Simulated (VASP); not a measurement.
# Tight-binding levels of zincblende GaAs at Γ from free-atom term values

## Problem

GaAs in the zincblende structure has a direct gap at Γ, which is why it serves in laser diodes and light-emitting diodes. An engineer who models its alloys or quantum wells with a few orbitals per atom needs to know which level energies such a model can be trusted to give.

Take one s and three p orbitals on each atom, orthogonal to one another, with hopping between nearest neighbours only. The diagonal energies are free-atom levels. The s-s hopping follows from the free-electron limit, and the p-p coupling is carried over from Si.

| quantity | symbol | value | unit | origin |
| --- | --- | --- | --- | --- |
| bond length | $d$ | 2.448 | Å | from the cell |
| s level of As | $\varepsilon_s^a$ | −0.5237 | Ha | tabulated LDA level of the free atom (pymatgen's element data) |
| p level of As | $\varepsilon_p^a$ | −0.1975 | Ha | tabulated LDA level of the free atom (pymatgen's element data) |
| s level of Ga | $\varepsilon_s^c$ | −0.328 | Ha | tabulated LDA level of the free atom (pymatgen's element data) |
| p level of Ga | $\varepsilon_p^c$ | −0.1016 | Ha | tabulated LDA level of the free atom (pymatgen's element data) |
| bond length of Si | $d_0$ | 2.357 | Å | from the cell |
| separation of the threefold conduction and valence levels at Γ in Si | $2E_{xx}^0$ | 2.560 | eV | computed [1] |

[1] Computed: VASP 6.6.1, plane waves and PAW, Kohn-Sham DFT, PBE.

Constants: $\hbar^2/2m_0$ = 3.81 eV Å²; $E_h$ = 27.211 eV.

Superscripts a and c denote the anion As and the cation Ga. The label $\Gamma_1$ denotes the s-like levels, $\Gamma_{15}$ the threefold p-like levels; v and c mark valence and conduction.

1. Find the separation of the two s-like levels.
2. Find the separation of the two p-like levels and the share of As in the valence top.
3. Place all four levels relative to the valence top, and compare the valence width with the Fermi energy of eight free electrons per cell.
4. Decide which of these energies can be relied on, and what limits the others.

## Two separate two-level problems

At Γ all Bloch phases are equal. The four bond directions of an atom add to zero, so s-p coupling cancels. The s-s hoppings add to $4V_{ss}$. For each p direction the squared direction cosine is 1/3 on every bond, which gives

$$E_{xx}=\tfrac43V_{pp\sigma}+\tfrac83V_{pp\pi}.$$

Each pair of levels then lies at

$$E_\pm=\bar\varepsilon\pm\sqrt{\delta^2+C^2},$$

where $\bar\varepsilon$ is the mean of the two atomic levels, $\delta$ half their difference and $C$ the coupling.

For equal atoms the s levels are $8|V_{ss}|$ apart. In the empty lattice the upper one belongs to the ⟨111⟩ plane waves. With $a=4d/\sqrt3$,

$$8|V_{ss}|=\frac{\hbar^2}{2m_0}\,3\left(\frac{2\pi}{a}\right)^2
\quad\Rightarrow\quad
|V_{ss}|=\frac{9\pi^2}{64}\frac{\hbar^2}{m_0d^2}.$$

The same eight plane waves also contain both threefold p levels, at one common energy. This limit therefore gives no p-p separation, and $E_{xx}$ has to come from elsewhere. Its scaling from Si as $d^{-2}$ is an assumption.

## The s-like levels

$$4|V_{ss}|=4\times\frac{9\pi^2}{64}\times\frac{2\times3.81}{2.448^2}=7.059\ \text{eV}$$

$$\delta_s=\frac{(-0.3280+0.5237)\times27.211}{2}=2.663\ \text{eV}$$

$$\Gamma_{1c}-\Gamma_{1v}=2\sqrt{2.663^2+7.059^2}=15.09\ \text{eV}$$

The coupling dominates: changing it by a tenth changes the separation by roughly 9%.

## The p-like levels

$$E_{xx}=\frac{2.560}{2}\left(\frac{2.357}{2.448}\right)^2=1.187\ \text{eV}$$

$$\delta_p=\frac{(-0.1016+0.1975)\times27.211}{2}=1.305\ \text{eV}$$

$$\Gamma_{15c}-\Gamma_{15v}=2\sqrt{1.305^2+1.187^2}=3.528\ \text{eV}$$

The polarity is

$$\alpha_p=\frac{1.305}{3.528/2}=0.74.$$

The lower state of a two-level problem has weight $(1+\alpha_p)/2$ on the deeper orbital, so about 87% of the valence top lies on As.

## Joining the two sets

The valence width is the bonding p level less the bonding s level. The atomic means contribute

$$\frac{(-0.1975-0.1016+0.5237+0.3280)\times27.211}{2}=7.518\ \text{eV},$$

and hence

$$W=7.518-\frac{3.528}{2}+\frac{15.09}{2}=13.30\ \text{eV}.$$

The s-like conduction level lies above the valence top by

$$E_0=15.09-13.30=1.790\ \text{eV}.$$

With the valence top as zero, the model thus places $\Gamma_{1v}$ at −13.30 eV, $\Gamma_{1c}$ at 1.790 eV and $\Gamma_{15c}$ at 3.528 eV.

For free electrons, the cubic edge is $4\times2.448/\sqrt3=5.653$ Å and the cell volume is $5.653^3/4=45.17$ Å³. Eight electrons in it give

$$E_F=3.81\left(\frac{3\pi^2\times8}{45.17}\right)^{2/3}=11.50\ \text{eV}.$$

| step | symbol | value | unit |
| --- | --- | --- | --- |
| four times the s-s hopping | $4∣V_{ss}∣$ | 7.059 | eV |
| half the difference of the s levels | $\delta_s$ | 2.663 | eV |
| separation of the two s-like levels | $\Gamma_{1c} - \Gamma_{1v}$ | 15.09 | eV |
| p-p coupling | $E_{xx}$ | 1.187 | eV |
| half the difference of the p levels | $\delta_p$ | 1.305 | eV |
| separation of the two p-like levels | $\Gamma_{15c} - \Gamma_{15v}$ | 3.528 | eV |
| valence width at Γ | $W$ | 13.30 | eV |
| s-like conduction level above the valence top | $E_0$ | 1.790 | eV |
| free-electron width for eight electrons a cell | $E_F$ | 11.50 | eV |
| polarity of the p-like valence top | $\alpha_p$ | 0.74 | – |

## What the comparison shows

The reference is a plane-wave Kohn-Sham calculation with the PBE functional, not a measurement.

| quantity | by hand | reference | unit | hand value less reference |
| --- | --- | --- | --- | --- |
| separation of the s-like levels, against the Kohn-Sham bands | 15.09 | 13.24 (a) | eV | +1.85 (+14.0 %) |
| separation of the p-like levels | 3.528 | 3.709 (a) | eV | −0.18 (−4.9 %) |
| valence width, tight binding | 13.30 | 12.73 (a) | eV | +0.57 (+4.5 %) |
| valence width, free electrons | 11.50 | 12.73 (a) | eV | −1.2 (−9.7 %) |
| s-like conduction level | 1.790 | 0.5114 (a) | eV | +1.28 |

(a) Full calculation, as in [1].

The model gets the order of the levels right. The p-like separation is 4.9% too small, a miss that an error of a tenth in the atomic p difference would cover. The scaling law matters little here, since one more power of $d$ would change the result by less than 2%. The Si input comes from the same kind of calculation as the reference, so this result tests the transfer from Si to GaAs, not an independent prediction of p-p coupling.

The s-like separation is 1.85 eV too large, and the numbers locate the cause. Even with equal s levels on Ga and As, the coupling alone would give twice 7.059 eV, or about 14 eV, still above the reference value of 13.24 eV. Within the two-level form, the free-electron hopping is therefore too strong for these Kohn-Sham bands; it would have to be about a seventh smaller.

Half of the excess separation, about 0.9 eV, pushes $\Gamma_{1c}$ up and the other half pushes $\Gamma_{1v}$ down. The errors of $E_0$ and $W$, +1.28 and +0.57 eV, are unequal because the midpoint of the s levels also lies about 0.4 eV too high relative to the valence top. Two omissions have the right sign for this: relativity lowers the atomic s levels, typically by a few tenths of an eV in this row of the periodic table, and the filled Ga d shell pushes the valence top up. Both would lower $E_0$ but increase $W$. The good valence width thus rests partly on cancelling errors.

The free-electron width is 9.7% too small. It measures the radius of a sphere in wave-vector space, whereas the empty-lattice level at Γ that becomes the valence top lies at $8|V_{ss}|$, about 14 eV. The reference width falls between these two free-electron energies.

## How far to trust the levels

For GaAs, the p-like separation and the valence width are usable to about 5% against this reference. The direct gap is not. An error of a tenth in the s-s coupling shifts $E_0$ by roughly 0.7 eV, more than the whole Kohn-Sham gap.

Part of the miss in $E_0$ belongs to the reference if the aim is the measured gap, because semilocal functionals place conduction levels too low, often by half an eV to one eV in such semiconductors. A value of $E_0$ closer to experiment would still not vindicate the hopping. The model also lacks orbital overlap, second neighbours and excited orbitals, which affect the conduction levels most.

## The next calculation

The next step is a scalar-relativistic calculation in local orbitals, with hopping and overlap computed in the crystal potential and with a second s shell and the Ga d shell included. Against the present estimate it should reduce the s-like separation and lower $E_0$; $W$ should fall by less, since the weaker s coupling and the corrected midpoint act on it in opposite directions. For comparison with experiment, a quasiparticle calculation would then raise the conduction levels again.

Measured cost of this study's runs, whether or not they are used above (VASP, PBE, 2 atoms, cutoff 300 eV), on shared hosts:

| run | formula | k-mesh | hardware | wall time |
| --- | --- | --- | --- | --- |
| SCF | GaAs | 5×5×5 | 4 MPI ranks of AMD EPYC 7R43 (Zen 3) | 2.4 s |
| SCF and bands | Si | 6×6×6 | 4 MPI ranks of Intel Xeon 6975P-C (Granite Rapids) | 2.8 s |

[Starting structures of one or more of these runs were taken from the Crystallography Open Database and the Materials Project.]
